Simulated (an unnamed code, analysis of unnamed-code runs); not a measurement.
**AlGaN2 (P3m1), nudged elastic band: H transfer from N to N (q = +1)**

Aim: the barrier of one jump in AlGaN2 (P3m1) at charge +1: H transfer from N to N. The model is a cell of 72 host atoms with 1 H put in; H is the atom that moves.

Calculated with the unnamed code; plane-wave PAW DFT, PBEsol; nudged elastic band between two relaxed defect structures at fixed charge in a uniform background.

## (1) The starting structure

The cell holds 73 atoms: 18 Al, 18 Ga, 36 N and 1 H. Cell: a = 9.440 Å, b = 9.440 Å, c = 10.193 Å, α = 90.0°, β = 90.0°, γ = 120.0°. It derives from AlGaN2 (space group P3m1). Nearest the centre at fractional (0.278, 0.389, 0.435): H73 at 0.50 Å, Al33 at 1.12 Å, N15 at 1.53 Å, N36 at 1.54 Å, Ga10 at 2.11 Å, Al9 at 2.49 Å, Al41 at 2.49 Å, N7 at 2.70 Å. The cell carries charge +1.

Coordinates:

```xyz
73
Lattice="9.4401 0.0000 0.0000 -4.7200 8.1753 0.0000 0.0000 0.0000 10.1926" Properties=species:S:1:pos:R:3 pbc="T T T"
Al    0.0000    0.0000    5.0939
Ga    1.5733    0.9084    2.5339
N     1.5733    0.9084    0.5736
N     0.0000    0.0000    3.1959
Al    0.0000    0.0000   10.1902
Ga    1.5733    0.9084    7.6302
N     1.5733    0.9084    5.6700
N     0.0000    0.0000    8.2923
Al   -1.5733    2.7251    5.0939
Ga    0.0000    3.6335    2.5339
N     0.0000    3.6335    0.5736
N    -1.5733    2.7251    3.1959
Al   -1.5733    2.7251   10.1902
Ga    0.0000    3.6335    7.6302
N     0.0000    3.6335    5.6700
N    -1.5733    2.7251    8.2923
Al   -3.1467    5.4502    5.0939
Ga   -1.5733    6.3586    2.5339
N    -1.5733    6.3586    0.5736
N    -3.1467    5.4502    3.1959
Al   -3.1467    5.4502   10.1902
Ga   -1.5733    6.3586    7.6302
N    -1.5733    6.3586    5.6700
N    -3.1467    5.4502    8.2923
Al    3.1467    0.0000    5.0939
Ga    4.7200    0.9084    2.5339
N     4.7200    0.9084    0.5736
N     3.1467    0.0000    3.1959
Al    3.1467    0.0000   10.1902
Ga    4.7200    0.9084    7.6302
N     4.7200    0.9084    5.6700
N     3.1467    0.0000    8.2923
Al    1.5733    2.7251    5.0939
Ga    3.1467    3.6335    2.5339
N     3.1467    3.6335    0.5736
N     1.5733    2.7251    3.1959
Al    1.5733    2.7251   10.1902
Ga    3.1467    3.6335    7.6302
N     3.1467    3.6335    5.6700
N     1.5733    2.7251    8.2923
Al    0.0000    5.4502    5.0939
Ga    1.5733    6.3586    2.5339
N     1.5733    6.3586    0.5736
N     0.0000    5.4502    3.1959
Al    0.0000    5.4502   10.1902
Ga    1.5733    6.3586    7.6302
N     1.5733    6.3586    5.6700
N     0.0000    5.4502    8.2923
Al    6.2934    0.0000    5.0939
Ga    7.8667    0.9084    2.5339
N     7.8667    0.9084    0.5736
N     6.2934    0.0000    3.1959
Al    6.2934    0.0000   10.1902
Ga    7.8667    0.9084    7.6302
N     7.8667    0.9084    5.6700
N     6.2934    0.0000    8.2923
Al    4.7200    2.7251    5.0939
Ga    6.2934    3.6335    2.5339
N     6.2934    3.6335    0.5736
N     4.7200    2.7251    3.1959
Al    4.7200    2.7251   10.1902
Ga    6.2934    3.6335    7.6302
N     6.2934    3.6335    5.6700
N     4.7200    2.7251    8.2923
Al    3.1467    5.4502    5.0939
Ga    4.7200    6.3586    2.5339
N     4.7200    6.3586    0.5736
N     3.1467    5.4502    3.1959
Al    3.1467    5.4502   10.1902
Ga    4.7200    6.3586    7.6302
N     4.7200    6.3586    5.6700
N     3.1467    5.4502    8.2923
H     1.0441    3.0307    4.0305
```

The cell's shortest repeat is 9.4 Å.

## (2) Relaxation of the start point, charge +1

A barrier is counted from a minimum, so both ends are relaxed first. Small random displacements break the symmetry of the ideal sites, so that the defect can distort if it gains by it. The charge of +1 is set by the electron count, and a uniform background keeps the cell neutral.

qp1.start/input.yaml reads:

```yaml
crystal:
  lattice:
    - [9.44005648, 0.0, 0.0]
    - [-4.72002824, 8.17532872, 0.0]
    - [0.0, 0.0, 10.19263602]
  atoms:
    - { symbol: Al, position: [0.0, 0.0, 0.49976451] }
    - { symbol: Ga, position: [0.22222222, 0.11111111, 0.24860215] }
    - { symbol: "N", position: [0.22222222, 0.11111111, 0.05627952] }
    - { symbol: "N", position: [0.0, 0.0, 0.31355382] }
    - { symbol: Al, position: [0.0, 0.0, 0.99976451] }
    - { symbol: Ga, position: [0.22222222, 0.11111111, 0.74860215] }
    - { symbol: "N", position: [0.22222222, 0.11111111, 0.55627952] }
    - { symbol: "N", position: [0.0, 0.0, 0.81355382] }
    - { symbol: Al, position: [0.0, 0.33333333, 0.49976451] }
    - { symbol: Ga, position: [0.22222222, 0.44444444, 0.24860215] }
    - { symbol: "N", position: [0.22222222, 0.44444444, 0.05627952] }
    - { symbol: "N", position: [0.0, 0.33333333, 0.31355382] }
    - { symbol: Al, position: [0.0, 0.33333333, 0.99976451] }
    - { symbol: Ga, position: [0.22222222, 0.44444444, 0.74860215] }
    - { symbol: "N", position: [0.22222222, 0.44444444, 0.55627952] }
    - { symbol: "N", position: [0.0, 0.33333333, 0.81355382] }
    - { symbol: Al, position: [0.0, 0.66666667, 0.49976451] }
    - { symbol: Ga, position: [0.22222222, 0.77777778, 0.24860215] }
    - { symbol: "N", position: [0.22222222, 0.77777778, 0.05627952] }
    - { symbol: "N", position: [0.0, 0.66666667, 0.31355382] }
    - { symbol: Al, position: [0.0, 0.66666667, 0.99976451] }
    - { symbol: Ga, position: [0.22222222, 0.77777778, 0.74860215] }
    - { symbol: "N", position: [0.22222222, 0.77777778, 0.55627952] }
    - { symbol: "N", position: [0.0, 0.66666667, 0.81355382] }
    - { symbol: Al, position: [0.33333333, 0.0, 0.49976451] }
    - { symbol: Ga, position: [0.55555556, 0.11111111, 0.24860215] }
    - { symbol: "N", position: [0.55555556, 0.11111111, 0.05627952] }
    - { symbol: "N", position: [0.33333333, 0.0, 0.31355382] }
    - { symbol: Al, position: [0.33333333, 0.0, 0.99976451] }
    - { symbol: Ga, position: [0.55555556, 0.11111111, 0.74860215] }
    - { symbol: "N", position: [0.55555556, 0.11111111, 0.55627952] }
    - { symbol: "N", position: [0.33333333, 0.0, 0.81355382] }
    - { symbol: Al, position: [0.33333333, 0.33333333, 0.49976451] }
    - { symbol: Ga, position: [0.55555556, 0.44444444, 0.24860215] }
    - { symbol: "N", position: [0.55555556, 0.44444444, 0.05627952] }
    - { symbol: "N", position: [0.33333333, 0.33333333, 0.31355382] }
    - { symbol: Al, position: [0.33333333, 0.33333333, 0.99976451] }
    - { symbol: Ga, position: [0.55555556, 0.44444444, 0.74860215] }
    - { symbol: "N", position: [0.55555556, 0.44444444, 0.55627952] }
    - { symbol: "N", position: [0.33333333, 0.33333333, 0.81355382] }
    - { symbol: Al, position: [0.33333333, 0.66666667, 0.49976451] }
    - { symbol: Ga, position: [0.55555556, 0.77777778, 0.24860215] }
    - { symbol: "N", position: [0.55555556, 0.77777778, 0.05627952] }
    - { symbol: "N", position: [0.33333333, 0.66666667, 0.31355382] }
    - { symbol: Al, position: [0.33333333, 0.66666667, 0.99976451] }
    - { symbol: Ga, position: [0.55555556, 0.77777778, 0.74860215] }
    - { symbol: "N", position: [0.55555556, 0.77777778, 0.55627952] }
    - { symbol: "N", position: [0.33333333, 0.66666667, 0.81355382] }
    - { symbol: Al, position: [0.66666667, 0.0, 0.49976451] }
    - { symbol: Ga, position: [0.88888889, 0.11111111, 0.24860215] }
    - { symbol: "N", position: [0.88888889, 0.11111111, 0.05627952] }
    - { symbol: "N", position: [0.66666667, 0.0, 0.31355382] }
    - { symbol: Al, position: [0.66666667, 0.0, 0.99976451] }
    - { symbol: Ga, position: [0.88888889, 0.11111111, 0.74860215] }
    - { symbol: "N", position: [0.88888889, 0.11111111, 0.55627952] }
    - { symbol: "N", position: [0.66666667, 0.0, 0.81355382] }
    - { symbol: Al, position: [0.66666667, 0.33333333, 0.49976451] }
    - { symbol: Ga, position: [0.88888889, 0.44444444, 0.24860215] }
    - { symbol: "N", position: [0.88888889, 0.44444444, 0.05627952] }
    - { symbol: "N", position: [0.66666667, 0.33333333, 0.31355382] }
    - { symbol: Al, position: [0.66666667, 0.33333333, 0.99976451] }
    - { symbol: Ga, position: [0.88888889, 0.44444444, 0.74860215] }
    - { symbol: "N", position: [0.88888889, 0.44444444, 0.55627952] }
    - { symbol: "N", position: [0.66666667, 0.33333333, 0.81355382] }
    - { symbol: Al, position: [0.66666667, 0.66666667, 0.49976451] }
    - { symbol: Ga, position: [0.88888889, 0.77777778, 0.24860215] }
    - { symbol: "N", position: [0.88888889, 0.77777778, 0.05627952] }
    - { symbol: "N", position: [0.66666667, 0.66666667, 0.31355382] }
    - { symbol: Al, position: [0.66666667, 0.66666667, 0.99976451] }
    - { symbol: Ga, position: [0.88888889, 0.77777778, 0.74860215] }
    - { symbol: "N", position: [0.88888889, 0.77777778, 0.55627952] }
    - { symbol: "N", position: [0.66666667, 0.66666667, 0.81355382] }
    - { symbol: H, position: [0.295954, 0.370712, 0.395431] }
total_charge: 1
basis:
  ecutwfc: 420
  xc_grid: 2
hamiltonian:
  xc: pbesol
kpoints:
  mp_grid: { grid: [1, 1, 1], shift: [0.25, 0.25, 0.25] }
scf:
  occupations: { method: fixed }
  max_iter: 150
output:
  forces: true
relax:
  f_tol: 0.02
  max_steps: 70
  random_displacement: { amplitude: 0.03, seed: 9843 }
```

Started as:

```sh
$ dft run input.yaml --threads 4 --pin off --max-ram 14131MiB --backend cpu --events-out ev --progress --plain --runs-dir out
```

Numbers of over 12 decimals in the logs are rounded to 6 here.

The program printed:

```text
[... repeated set-up lines and file paths are left out, and long positions are rounded to six places ...]
The last accepted step is kept in <dir> (removed where the run ends without a failure and the disk answers)
Engine: dft, aarch64-unknown-linux-gnu
Pseudopotentials: kind: paw
Pseudopotential: Al, paw, valence charge 3, recommended cutoff 420 eV (normal), Al.paw
Pseudopotential: Ga, paw, valence charge 13, recommended cutoff 420 eV (normal), Ga.paw
Pseudopotential: N, paw, valence charge 5, recommended cutoff 420 eV (normal), N.paw
Pseudopotential: H, paw, valence charge 1, recommended cutoff 420 eV (normal), H.paw
Functional definition: PBEsol
  exchange = pbesol_x
  correlation = pbesol_c
Crystal: 73 atoms, lattice volume = 786.622 Å³
Basis set: ecut = 420 eV, 15335 PW (Γ), exchange–correlation on 128×128×144 points (8 copies of the dense FFT grid, shifted against one another)
Bands: 307, of which v1, the nominal top of the filled ones, is band 234 counted from 1 (233 counted from 0)
Symmetry: 1 space group operations
k-points: 1
Non-local potential: Al, projectors of the file, l = 0: 2, l = 1: 2, l = 2: 1
Non-local potential: Ga, projectors of the file, l = 0: 2, l = 1: 2, l = 2: 3, l = 3: 1
Non-local potential: N, projectors of the file, l = 0: 2, l = 1: 2, l = 2: 1
Non-local potential: H, projectors of the file, l = 0: 2, l = 1: 1
PAW form: soft (Blöchl's): semilocal exchange-correlation on the pseudo side does not see the compensation charge
PAW frozen core: Al, regenerated for the run's functional, and the local potential with it (the file was generated under x = pbe(κ = 0.804, μ = 0.219515), c = pbe(β = 0.066725))
PAW frozen core: Ga, regenerated for the run's functional, and the local potential with it (the file was generated under x = pbe(κ = 0.804, μ = 0.219515), c = pbe(β = 0.066725))
PAW frozen core: N, regenerated for the run's functional, and the local potential with it (the file was generated under x = pbe(κ = 0.804, μ = 0.219515), c = pbe(β = 0.066725))
PAW one-centre angular grid: Al, 110 points (default); XC on 64 Gauss nodes
PAW one-centre angular grid: Ga, 590 points (default); XC on 64 Gauss nodes
PAW one-centre angular grid: N, 110 points (default); XC on 64 Gauss nodes
PAW one-centre angular grid: H, 110 points (default); XC on 64 Gauss nodes
Initial density: superposition of atomic densities (neutral atoms scaled as one to the charged cell's electrons: chi_scale 0, normalization atom), corrected by the library's trained network
Initial wavefunctions: pseudopotential atomic-orbital guess
Functional: x = pbesol(κ = 0.804, μ = 0.123457), c = pbesol(β = 0.046)
SCF iter   1: F=—  HF=-90541.123303 eV  |F-HF|=—  |Δ(HF+E_count)|=         —  Δρ=1.33e-2  dr2=1.91e0  ethr=1.77e-3  ⟨swp⟩=5.0  Hψ=1014  notcnv=0  defer=71
preconditioner: auto → Resta (q_TF=auto, 2.502 Å⁻¹)  ε∞=4.3  [insulator: Δε(μ)=4.121 eV  Ē_g=15.772 eV  n_scr=212 (ndim 8)  ℏωp=28.6 eV  f_vac=0.000  ε∞_Penn≈4.3]
SCF iter   2: F=—  HF=-90540.590769 eV  |F-HF|=—  |Δ(HF+E_count)|=   5.33e-1  Δρ=3.29e-3  dr2=1.59e-1  ethr=4.09e-4  ⟨swp⟩=3.0  Hψ=552  notcnv=0  defer=71
SCF iter   3: F=—  HF=-90540.536314 eV  |F-HF|=—  |Δ(HF+E_count)|=   5.45e-2  Δρ=1.74e-3  dr2=4.29e-2  ethr=3.39e-5  ⟨swp⟩=3.0  Hψ=478  notcnv=0  defer=68
automatic band count: iteration 3 solves 304 bands in place of 307: the levels show a gap, and the empty bands left out lie too high to hold charge; the band table lists the bands solved (type scf.n_extra_bands for more)
SCF iter   4: F=—  HF=-90540.523627 eV  |F-HF|=—  |Δ(HF+E_count)|=   1.27e-2  Δρ=7.25e-4  dr2=4.12e-3  ethr=9.16e-6  ⟨swp⟩=3.0  Hψ=478  notcnv=0  defer=68
SCF iter   5: F=—  HF=-90540.521674 eV  |F-HF|=—  |Δ(HF+E_count)|=   1.95e-3  Δρ=2.51e-4  dr2=6.77e-4  ethr=8.81e-7  ⟨swp⟩=2.0  Hψ=431  notcnv=0  defer=68
SCF iter   6: F=—  HF=-90540.521425 eV  |F-HF|=—  |Δ(HF+E_count)|=   2.50e-4  Δρ=8.01e-5  dr2=6.88e-5  ethr=1.45e-7  ⟨swp⟩=2.0  Hψ=474  notcnv=0  defer=68
SCF iter   7: F=—  HF=-90540.521416 eV  |F-HF|=—  |Δ(HF+E_count)|=   9.13e-6  Δρ=3.97e-5  dr2=1.17e-5  ethr=2.14e-9  ⟨swp⟩=4.0  Hψ=1010  notcnv=0
SCF iter   8: F=-90540.521415 eV  HF=-90540.521416 eV  |F-HF|=3.60e-7  |Δ(HF+E_count)|=   1.15e-7  Δρ=9.84e-6  dr2=1.06e-6  ethr=2.14e-9  ⟨swp⟩=3.0  Hψ=776  notcnv=0
SCF 1 converged in 8 iterations: F = -90540.521415 eV  dr2 = 1.06e-6
  greatest PAW one-centre occupation: 0.996 electrons in one spin orbital (limit 2), on the Ga atom at site 9 (counted from 0), in its partial waves of l = 2
relax step   1: F+E_penalty+E_count = -90540.52141528 eV  Δ(F+E_penalty+E_count) = +0.000e0 eV  max|allowed force component| = 1.025e1 eV/Å  Δτ_max = 0.0000 Å  (8 SCF iters, dr2 threshold 1.00e-5 eV, accepted)
[...]
relax step   2: F+E_penalty+E_count = -90542.46426410 eV  Δ(F+E_penalty+E_count) = -1.943e0 eV  max|allowed force component| = 5.150e0 eV/Å  Δτ_max = 0.1155 Å  (6 SCF iters, dr2 threshold 1.00e-4 eV, accepted)
relax step   3: F+E_penalty+E_count = -90543.43088035 eV  Δ(F+E_penalty+E_count) = -9.666e-1 eV  max|allowed force component| = 1.104e0 eV/Å  Δτ_max = 0.1391 Å  (5 SCF iters, dr2 threshold 1.00e-4 eV, accepted)
[...]
relax step   8: F+E_penalty+E_count = -90543.57515858 eV  Δ(F+E_penalty+E_count) = -3.219e-3 eV  max|allowed force component| = 8.646e-2 eV/Å  Δτ_max = 0.0450 Å  (6 SCF iters, dr2 threshold 1.13e-6 eV, accepted)
relax step   9: F+E_penalty+E_count = -90543.58075808 eV  Δ(F+E_penalty+E_count) = -5.600e-3 eV  max|allowed force component| = 9.876e-2 eV/Å  Δτ_max = 0.0828 Å  (6 SCF iters, dr2 threshold 2.43e-6 eV, accepted)
relax step  10: F+E_penalty+E_count = -90543.58675370 eV  Δ(F+E_penalty+E_count) = -5.996e-3 eV  max|allowed force component| = 6.148e-1 eV/Å  Δτ_max = 0.1954 Å  (6 SCF iters, dr2 threshold 9.75e-6 eV, accepted)
relax step  11: F+E_penalty+E_count = -90543.59152740 eV  Δ(F+E_penalty+E_count) = -4.774e-3 eV  max|allowed force component| = 2.412e-1 eV/Å  Δτ_max = 0.0483 Å  (4 SCF iters, dr2 threshold 1.00e-4 eV, accepted)
relax step  12: F+E_penalty+E_count = -90543.61217134 eV  Δ(F+E_penalty+E_count) = -2.064e-2 eV  max|allowed force component| = 4.110e-1 eV/Å  Δτ_max = 0.1975 Å  (6 SCF iters, dr2 threshold 8.96e-6 eV, accepted)
relax step  13: F+E_penalty+E_count = -90543.63375379 eV  Δ(F+E_penalty+E_count) = -2.158e-2 eV  max|allowed force component| = 9.446e-1 eV/Å  Δτ_max = 0.1955 Å  (5 SCF iters, dr2 threshold 2.60e-5 eV, accepted)
relax step  14: F+E_penalty+E_count = -90543.69538944 eV  Δ(F+E_penalty+E_count) = -6.164e-2 eV  max|allowed force component| = 2.524e-1 eV/Å  Δτ_max = 0.2000 Å  (5 SCF iters, dr2 threshold 1.00e-4 eV, accepted)
relax step  15: F+E_penalty+E_count = -90543.56403452 eV  Δ(F+E_penalty+E_count) = +1.314e-1 eV  max|allowed force component| = 8.538e-1 eV/Å  Δτ_max = 0.2000 Å  (7 SCF iters, dr2 threshold 4.55e-6 eV, rejected (line search))
relax step  16: F+E_penalty+E_count = -90543.70907939 eV  Δ(F+E_penalty+E_count) = -1.369e-2 eV  max|allowed force component| = 2.635e-1 eV/Å  Δτ_max = 0.1000 Å  (9 SCF iters, accepted)
relax step  17: F+E_penalty+E_count = -90543.72171575 eV  Δ(F+E_penalty+E_count) = -1.264e-2 eV  max|allowed force component| = 5.656e-2 eV/Å  Δτ_max = 0.1000 Å  (6 SCF iters, dr2 threshold 4.96e-6 eV, accepted)
relax step  18: F+E_penalty+E_count = -90543.72319296 eV  Δ(F+E_penalty+E_count) = -1.477e-3 eV  max|allowed force component| = 5.639e-2 eV/Å  Δτ_max = 0.0498 Å  (7 SCF iters, accepted)
relax step  19: F+E_penalty+E_count = -90543.72336271 eV  Δ(F+E_penalty+E_count) = -1.697e-4 eV  max|allowed force component| = 7.241e-2 eV/Å  Δτ_max = 0.0236 Å  (6 SCF iters, accepted)
relax step  20: F+E_penalty+E_count = -90543.72382253 eV  Δ(F+E_penalty+E_count) = -4.598e-4 eV  max|allowed force component| = 2.815e-2 eV/Å  Δτ_max = 0.0085 Å  (4 SCF iters, dr2 threshold 5.21e-6 eV, accepted)
relax step  21: F+E_penalty+E_count = -90543.72384716 eV  Δ(F+E_penalty+E_count) = -2.463e-5 eV  max|allowed force component| = 2.995e-2 eV/Å  Δτ_max = 0.0066 Å  (5 SCF iters, accepted)
[...]
relax step  22: F+E_penalty+E_count = -90543.72399550 eV  Δ(F+E_penalty+E_count) = -1.483e-4 eV  max|allowed force component| = 4.386e-3 eV/Å  Δτ_max = 0.0029 Å  (5 SCF iters, accepted)
SCF converged after 5 iterations
Free energy (F): -90543.723996 eV
Harris-Foulkes:  -90543.723996 eV  (|F-HF|=5.69e-8)
Internal energy: -90543.723996 eV  (E = F + TS)
E sigma→0 (E₀):  -90543.723996 eV
Fermi energy:    8.177108 eV
--- Per-component energies (eV) ---
  E_band       = -28.532459
  E_kinetic    = 7294.891447
  E_local      = -46083.475643  (includes V_loc(G=0)·N_el)
  E_nonlocal   = 9560.534104
  E_hartree    = 20914.443699
  E_xc         = -4111.403134
  E_vxc        = -4344.806971  (∫ρ·V_xc dr)
  E_paw        = -47764.643145  (= ΣΔE_a)
  E_vpaw       = -8284.565312  (= ΣTr[D̂ρ^β])
  E_aug_tail   = 0.001081  (compensation charges beyond the density's cutoff)
  E_ewald      = -30370.962065
  E_core_change = 16.889661  (= ΣΔE_core)
  E_smearing   = -0.000000  (= −TS)
  E_closure    = 0.000000  (closes the sum)
  E_deformation_potential = 17.655773  (in the stress; not in F)
  Σ components = -90543.723996   (vs F -90543.723996, Δ=0.00e0)
--- Forces (eV/Å), atoms counted from 1 ---
  atom   1  Al     0.00045734    -0.00095214     0.00051458
  atom   2  Ga    -0.00302805     0.00187728    -0.00020955
  [... 4 atoms left out ...]
  atom   7  N     -0.00018644     0.00089067    -0.00014378
  [... 1 atom left out ...]
  atom   9  Al    -0.00071438    -0.00164575    -0.00060431
  atom  10  Ga     0.00029580     0.00003643    -0.00213818
  [... 1 atom left out ...]
  atom  12  N      0.00148029    -0.00039738    -0.00068910
  [... 2 atoms left out ...]
  atom  15  N      0.00006338     0.00137244    -0.00154654
  [... 17 atoms left out ...]
  atom  33  Al     0.00096315    -0.00153647    -0.00076855
  [... 2 atoms left out ...]
  atom  36  N     -0.00340449    -0.00295347     0.00082330
  [... 2 atoms left out ...]
  atom  39  N      0.00033616     0.00069072    -0.00030451
  [... 1 atom left out ...]
  atom  41  Al     0.00045658    -0.00089916     0.00007674
  [... 31 atoms left out ...]
  atom  73  H      0.00438628     0.00107801    -0.00225613
  max |Σ_I F_I| component: 9.84e-5 eV/Å
--- Relaxed structure (22 steps of the walk, 21 accepted, 0 SCFs on fresh bases) ---
  F+E_penalty+E_count = -90543.72399550 eV   max|allowed force component| = 4.386e-3 eV/Å
  atoms:
    - { symbol: Al, position: [0.002170, 0.001012, 0.501563] }
    - { symbol: Ga, position: [0.221718, 0.096518, 0.240835] }
    [... 4 atoms left out ...]
    - { symbol: N, position: [0.225098, 0.112594, 0.557570] }
    [... 1 atom left out ...]
    - { symbol: Al, position: [0.002162, 0.335505, 0.501336] }
    - { symbol: Ga, position: [0.221592, 0.458700, 0.241623] }
    [... 1 atom left out ...]
    - { symbol: N, position: [0.003185, 0.336026, 0.313679] }
    [... 2 atoms left out ...]
    - { symbol: N, position: [0.225095, 0.446174, 0.557523] }
    [... 17 atoms left out ...]
    - { symbol: Al, position: [0.339703, 0.336961, 0.512741] }
    [... 2 atoms left out ...]
    - { symbol: N, position: [0.318560, 0.326053, 0.319107] }
    [... 2 atoms left out ...]
    - { symbol: N, position: [0.560770, 0.447305, 0.558433] }
    [... 1 atom left out ...]
    - { symbol: Al, position: [0.335715, 0.668775, 0.501418] }
    [... 31 atoms left out ...]
    - { symbol: H, position: [0.193867, 0.261251, 0.346327] }
```

Run time: 2.9 min. Hardware: 4 threads of Arm Neoverse V2, shared host; peak memory 1.4 GiB; 11 min of CPU time.

(Continued in part 2 of 6.)

[Logs are printed without paths, hosts, clocks, repeated set-up lines and the standing remarks that a program may print on its own settings, such as how far it seeks lower states.]

[Hosts, paths, dates, database ids (printed as entryN), source tags and the programs' standing remarks are cut or masked in the printed files.]
